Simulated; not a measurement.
# V_C (+2) in a 40-atom cell of Rb2PtC2 (P-3m1), part 2 of 2

One charge state (+2) of a vacancy in Rb2PtC2 (P-3m1), run in a cell of 40 host atoms with 1 C taken out.

Plane-wave PAW DFT, LDA; relaxation and single points of a defect supercell at fixed charge in a uniform background.

So far: Starting point; Relaxation, LDA.

## Step 3: Single point on the relaxed structure

Level of this step: plane-wave PAW DFT, LDA; single point of a charged defect supercell on the structure relaxed with LDA.

This run also reports how far each state near the gap is spread.

Contents of qp2.point/input.yaml:

```yaml
crystal:
  checkpoint: "../qp2.relax.run"
  host: checkpoint
total_charge: 2
basis:
  ecutwfc: 420
  xc_grid: 2
hamiltonian:
  xc: lda
kpoints:
  mp_grid: { grid: [1, 1, 1], shift: [0.25, 0.25, 0.25] }
scf:
  occupations: { method: fermi_dirac, width: 0.01 }
  max_iter: 100
output:
  forces: true
  eigenvalues: true
  charged_corrections:
    epsilon: [3.67, 3.67, 15.05]
    static_epsilon: [5.92, 5.92, 24.64]
    defect_position: [0.5, 0.5, 0.688972]
  eigenstates: { localisation: true }
  populations: true
  band_densities: [{ bands: [v1, v1] }, { bands: [c1, c1] }]
  write_density: true
  write_potential: true
  volumetric_format: npy
checkpoint:
  write: "../qp2.point.run"
  compress: false
  write_wavefunctions: false
  write_every: 100000
```

Launch:

```bash
$ dft run input.yaml --threads 4 --pin off --max-ram 6594MiB --backend cpu --events-out ev --progress --plain --runs-dir out
```

Numbers of over 12 decimals in the logs are rounded to 6 here.

The program printed:

```text
[...]
crystal.checkpoint: the structure is that of <dir>, a `relax` run, at its step 7: its result, under lda at a charge of 2 e; 39 atoms read, 0 with a starting moment; no density is read with it (checkpoint.read); crystal.structure_sha256 for this input is
[...]
Crystal: 39 atoms, lattice volume = 972.573 Å³
Basis set: ecut = 420 eV, 19037 PW (Γ), exchange–correlation on 144×144×144 points (8 copies of the dense FFT grid, shifted against one another)
Bands: 212, of which v1, the nominal top of the filled ones, is band 173 counted from 1 (172 counted from 0)
Symmetry: 1 space group operations
[...]
k-points: 1
[...]
SCF iter   1: F=—  HF=-152348.169171 eV  |F-HF|=—  |Δ(HF+E_count)|=         —  Δρ=2.02e-2  dr2=8.83e0  ethr=1.77e-3  ⟨swp⟩=6.0  Hψ=806  notcnv=0  defer=19
[...]
SCF iter  17: F=-152346.224992 eV  HF=-152346.224992 eV  |F-HF|=4.39e-8  |Δ(HF+E_count)|=   7.74e-9  Δρ=1.56e-6  dr2=5.80e-8  ethr=2.89e-11  ⟨swp⟩=19.0  Hψ=1840  notcnv=0
SCF 1 converged in 17 iterations: F = -152346.224992 eV  dr2 = 5.80e-8
[...]
SCF converged after 17 iterations
Free energy (F): -152346.224992 eV
[...]
Internal energy: -152346.222308 eV  (E = F + TS)
E sigma→0 (E₀):  -152346.223650 eV
Entropy (-TS):   -0.002683 eV (-0.069 meV/atom)
Fermi energy:    6.087890 eV
[...]
--- Forces (eV/Å), atoms counted from 1 ---
  atom   1  Rb     0.00138326     0.00374491     0.00234504
  atom   2  Rb    -0.00077295     0.00069626    -0.00019905
  [... 3 atoms left out ...]
  atom   6  Rb    -0.00031623     0.00005626    -0.00070700
  atom   7  Rb    -0.00173048     0.00052141    -0.00103002
  [... 9 atoms left out ...]
  atom  17  Rb     0.00273312    -0.00087959    -0.00230635
  [... 8 atoms left out ...]
  atom  26  Rb     0.00063127     0.00056478    -0.00159302
  [... 6 atoms left out ...]
  atom  33  Pt    -0.00034815     0.00020311     0.01035353
  atom  34  C     -0.00255557    -0.00198382    -0.00144355
  [... 1 atom left out ...]
  atom  36  Rb    -0.00100565    -0.00207656     0.00083083
  atom  37  Rb    -0.00141027    -0.00128759    -0.00026024
  atom  38  Pt    -0.00073741     0.00215126     0.00040053
  atom  39  C      0.00179663    -0.00173019    -0.01383853
  max |Σ_I F_I| component: 2.07e-5 eV/Å
[...]
F Makov-Payne    = n/a  (the rows are of the electrons' constant alone; dft place-levels tells what screens the charge)
[...]
--- Band table (eV) ---
[...]
--- Löwdin populations: 39 sites ---
  site symbol       q [e]
     0     Rb      8.2430
     1     Rb      8.2475
  [... 3 atoms left out ...]
     5     Rb      8.2549
     6     Rb      8.2577
  [... 9 atoms left out ...]
    16     Rb      8.2612
  [... 8 atoms left out ...]
    25     Rb      8.2569
  [... 6 atoms left out ...]
    32     Pt     17.7286
    33      C      4.2887
  [... 1 atom left out ...]
    35     Rb      8.2522
    36     Rb      8.2563
    37     Pt     18.1511
    38      C      4.6311
  spilling = 0.004511 (of n_electrons = 346.000000)
--- Band densities, each state counted as filled ---
  window                                       electrons  max residual (eV)  cut levels
  bands: [v1, v1]                               2.000000             1.2e-9           0
  bands: [c1, c1]                               2.000000             3.8e-7           0
```

Wall time 20 s (4 threads of Arm Neoverse V2, shared host); peak memory 1.3 GiB; 75 s of CPU time.

In the SCF lines HF is the Harris–Foulkes energy and dr2 the Hartree energy of the density residual, in eV; the loop may stop once dr2 is under the threshold and the program's other checks hold. Hψ counts applications of the Hamiltonian.

From eigenstates.tsv, first k-point; energies on the run's zero. The participation number counts the atoms that a state is spread over, of 39; bands count from 0.

```tsv
spin	band	energy (eV)	occupation	participation	largest share on	share
both	167	5.930	2.00	7.4	Pt13	0.22
both	168	5.956	2.00	13.6	Pt23	0.14
both	169	5.970	2.00	8.4	Pt13	0.20
both	170	5.996	2.00	10.2	Pt23	0.18
both	171	6.027	2.00	12.2	Pt3	0.15
both	172	6.040	1.98	10.7	Pt3	0.17
both	173	6.136	0.02	5.0	C39	0.37
both	174	6.147	0.01	5.1	C39	0.37
both	175	7.535	0.00	4.0	Pt38	0.46
both	176	8.160	0.00	15.9	Pt38	0.17
both	177	8.214	0.00	17.8	Pt38	0.16
```

Under LDA at one point at (¼, ¼, ¼), the highest filled state is spread over 11 of 39 atoms, and the lowest empty one, 0.10 eV above it, is spread over 5 of 39 atoms.

Valence electrons by atom (Löwdin), nearest atoms first, with the excess over far atoms of the same element, which can also hold differences between inequivalent host sites (the log counts sites from 0):

```tsv
atom	distance from the centre (Å)	electrons	excess
C39	1.39	4.631	0.069
Pt38	1.96	18.151	0.098
Rb26	3.07	8.257	0.011
Rb6	3.08	8.255	0.009
Rb36	3.08	8.252	0.007
Pt33	3.19	17.729	-0.324
Rb17	3.58	8.261	0.016
Rb7	3.58	8.258	0.012
```

Smooth density of the highest filled band in the ac plane at fractional y = 0.500, through the centre, with atoms of Pt and C within 0.45 Å of it.

Ten even steps from '0' (-0.03 × 1e-3 Å⁻³) to '9' (8.38 × 1e-3 Å⁻³), each cell a mean:
```
95200000000001121000000000002
11100000000000000000000000001
00000000000000000000000000000
10000000000001121000000000001
41000000000012211000000000013
01000000000000000000000000011
21000000000000000000000000012
41000000000000000000000000013
00000000000000000000000000000
00000000000000000000000000000
41000000000000000000000000024
90000000000000000000000000014
94200000000000010000000000002
11100000000000000000000000001
00000000000000000000000000000
10000000000000000000000000001
41000000000000000000000000012
01000000000000000000000000001
21000000000000000000000000011
41000000000000000000000000012
00000000000000000000000000000
00000000000000000000000000000
31000000000001000000000000024
80000000000000100000000000025
```
Columns run along a (10.4 Å), rows up along c (10.3 Å). Atoms in or near the plane, at fractional coordinates: Pt at (0.00, 0.00), C at (0.00, 0.31), C at (0.00, 0.19), Pt at (0.00, 0.50), C at (0.00, 0.81), C at (0.00, 0.69), Pt at (0.50, 0.00), C at (0.50, 0.32), C at (0.50, 0.20), Pt at (0.50, 0.50), C at (0.50, 0.82).

Smooth density of the lowest empty band in the ac plane at fractional y = 0.500, through the centre, with atoms of Pt and C within 0.45 Å of it.

Values in Å⁻³, 13 rows by 16 columns, each cell a mean:
```
0.01 0.00 0.00 0.00 0.00 0.01 0.01 0.18 0.18 0.04 0.00 0.00 0.00 0.00 0.00 0.01
0.00 0.00 0.00 0.00 0.00 0.01 0.05 0.12 0.09 0.07 0.02 0.00 0.00 0.00 0.00 0.00
0.01 0.01 0.00 0.00 0.00 0.02 0.10 0.31 0.28 0.16 0.03 0.01 0.00 0.00 0.00 0.01
0.01 0.01 0.00 0.00 0.00 0.01 0.02 0.02 0.01 0.03 0.01 0.00 0.00 0.00 0.00 0.01
0.00 0.00 0.00 0.00 0.00 0.00 0.01 0.00 0.00 0.01 0.00 0.00 0.00 0.00 0.00 0.00
0.01 0.01 0.00 0.00 0.00 0.00 0.01 0.04 0.03 0.02 0.00 0.00 0.00 0.00 0.00 0.01
0.02 0.00 0.00 0.00 0.00 0.00 0.00 0.05 0.05 0.01 0.00 0.00 0.00 0.00 0.00 0.01
0.00 0.00 0.00 0.00 0.00 0.00 0.00 0.01 0.01 0.01 0.00 0.00 0.00 0.00 0.00 0.00
0.00 0.00 0.00 0.00 0.00 0.00 0.02 0.07 0.06 0.03 0.01 0.00 0.00 0.00 0.00 0.00
0.00 0.00 0.00 0.00 0.00 0.00 0.01 0.03 0.02 0.02 0.00 0.00 0.00 0.00 0.00 0.00
0.00 0.00 0.00 0.00 0.00 0.00 0.00 0.01 0.01 0.00 0.00 0.00 0.00 0.00 0.00 0.00
0.00 0.00 0.00 0.00 0.00 0.01 0.03 0.04 0.03 0.04 0.01 0.00 0.00 0.00 0.00 0.00
0.01 0.01 0.00 0.00 0.00 0.01 0.04 0.15 0.14 0.07 0.01 0.00 0.00 0.00 0.00 0.01
```
Columns run along a (10.4 Å), rows up along c (10.3 Å). Atoms in or near the plane, at fractional coordinates: Pt at (0.00, 0.00), C at (0.00, 0.31), C at (0.00, 0.19), Pt at (0.00, 0.50), C at (0.00, 0.81), C at (0.00, 0.69), Pt at (0.50, 0.00), C at (0.50, 0.32), C at (0.50, 0.20), Pt at (0.50, 0.50), C at (0.50, 0.82).

Valence density in the ac plane at fractional y = 0.500, through the centre, with atoms of Pt and C within 0.45 Å of it. It is the smooth field of the valence electrons, not physical close to the nuclei.

Values in units of 1e0 e/Å³, 13 rows by 16 columns, each cell a mean:
```
5.4 1.1 0.1 0.0 0.0 0.1 0.6 4.3 5.7 1.2 0.1 0.0 0.0 0.1 0.6 4.2
1.2 0.4 0.1 0.0 0.0 0.1 0.2 1.2 1.5 0.4 0.1 0.0 0.0 0.1 0.2 1.0
1.7 0.5 0.1 0.0 0.0 0.0 0.2 1.1 1.4 0.4 0.1 0.0 0.0 0.0 0.3 1.4
1.8 0.5 0.1 0.0 0.0 0.0 0.1 0.3 0.3 0.1 0.0 0.0 0.0 0.0 0.3 1.4
1.4 0.4 0.1 0.1 0.1 0.0 0.1 0.1 0.1 0.1 0.0 0.1 0.1 0.1 0.2 1.1
3.4 0.8 0.1 0.0 0.0 0.1 0.3 2.4 3.1 0.7 0.1 0.0 0.0 0.1 0.4 2.5
9.0 2.0 0.2 0.0 0.0 0.1 0.8 6.8 8.9 1.9 0.1 0.0 0.0 0.1 0.8 6.6
1.9 0.5 0.1 0.0 0.0 0.1 0.3 1.6 2.0 0.5 0.1 0.0 0.0 0.1 0.3 1.4
1.5 0.4 0.1 0.0 0.0 0.0 0.2 1.2 1.6 0.4 0.1 0.0 0.0 0.1 0.2 1.2
2.0 0.5 0.1 0.0 0.0 0.0 0.2 1.5 1.9 0.5 0.1 0.0 0.0 0.0 0.3 1.5
1.7 0.5 0.1 0.0 0.0 0.0 0.2 1.3 1.6 0.4 0.1 0.0 0.0 0.1 0.3 1.3
1.2 0.4 0.1 0.0 0.0 0.0 0.2 0.8 1.0 0.3 0.1 0.0 0.0 0.1 0.2 1.0
7.4 1.5 0.1 0.0 0.0 0.1 0.7 5.5 7.3 1.5 0.1 0.0 0.0 0.1 0.7 5.8
```
Columns run along a (10.4 Å), rows up along c (10.3 Å). Atoms in or near the plane, at fractional coordinates: Pt at (0.00, 0.00), C at (0.00, 0.31), C at (0.00, 0.19), Pt at (0.00, 0.50), C at (0.00, 0.81), C at (0.00, 0.69), Pt at (0.50, 0.00), C at (0.50, 0.32), C at (0.50, 0.20), Pt at (0.50, 0.50), C at (0.50, 0.82).

From the caveats of place-levels on the LDA run of this state at one point at (¼, ¼, ¼), each cut to its opening words:

- charge +2: how wide its charge is, is not read beside other atoms or cores, and a band state would take no correction
- charge +2: a band-filling correction moves a carrier to the host's band edge, which changes its energy by -0.524 eV
- charge +2: the far atoms show a dipole or second moment of the defect's charge, for which the correction takes or leaves out 0.094 eV: further moments aren't read, and [...]

## Step 4: Outcome

```yaml
charge: +2
total_moment: none, the run has no spin polarisation
energy_gained_in_the_first_finished_relaxation_of_this_state_as_set_up: 1.30 eV, from the randomly displaced start
largest_displacement_from_the_ideal_sites: 0.12 Å
atoms_nearest_to_the_centre: C 1.39, Pt 1.96, Rb 3.07, Rb 3.08, Rb 3.08, Pt 3.19 Å
highest_filled_state_at_the_first_k_point: spread over 11 of 39 atoms
lowest_empty_state_at_the_first_k_point: 0.10 eV above it, spread over 5 of 39 atoms
```

In words: At charge +2 the cell relaxes by 1.30 eV from its start (a figure that depends in part on that start) in its first finished relaxation; after the last one (LDA) atoms stand up to 0.12 Å from the ideal sites; at the first k-point the highest filled state is spread over 11 of 39 atoms and the lowest empty one lies 0.10 eV above it. place-levels (LDA) holds charge +2 at 0 μB, and puts (+3/+2) at 0.00 eV (with band filling) and (+2/+1) at 0.00 eV (with band filling) above the valence top, with a gap of 1.08 eV. The energy fell by 1.297 eV from the randomly displaced start; against the sites as typed, C39 ends farthest off, by 0.12 Å, once the mean shift is taken out. Under LDA at one point at (¼, ¼, ¼), the place-levels run that reads this state adds a band-filling term of -0.52 eV, which it does where it finds carriers beyond a band edge of the host. Filled and empty levels lie under 1 eV apart, and no spin-polarised run was made, so a triplet could lie lower. Keep in mind: one k-point off the zone centre stands for the whole zone; LDA makes the gap too small and tends to spread out bound carriers; spin–orbit coupling, which can matter with heavy atoms, is left out.

[Logs are printed without paths, hosts, clocks, repeated set-up lines and the standing remarks that a program may print on its own settings, such as how far it seeks lower states.]

[Hosts, paths, dates, database ids (printed as entryN), source tags and the programs' standing remarks are cut or masked in the printed files.]

[A defect's name tells the site on which it was built; relaxed atoms can leave that site.]

[For some hosts the program warned that the k-mesh of the response run may be too coarse for force constants and the static dielectric constant; such warnings are not shown here.]
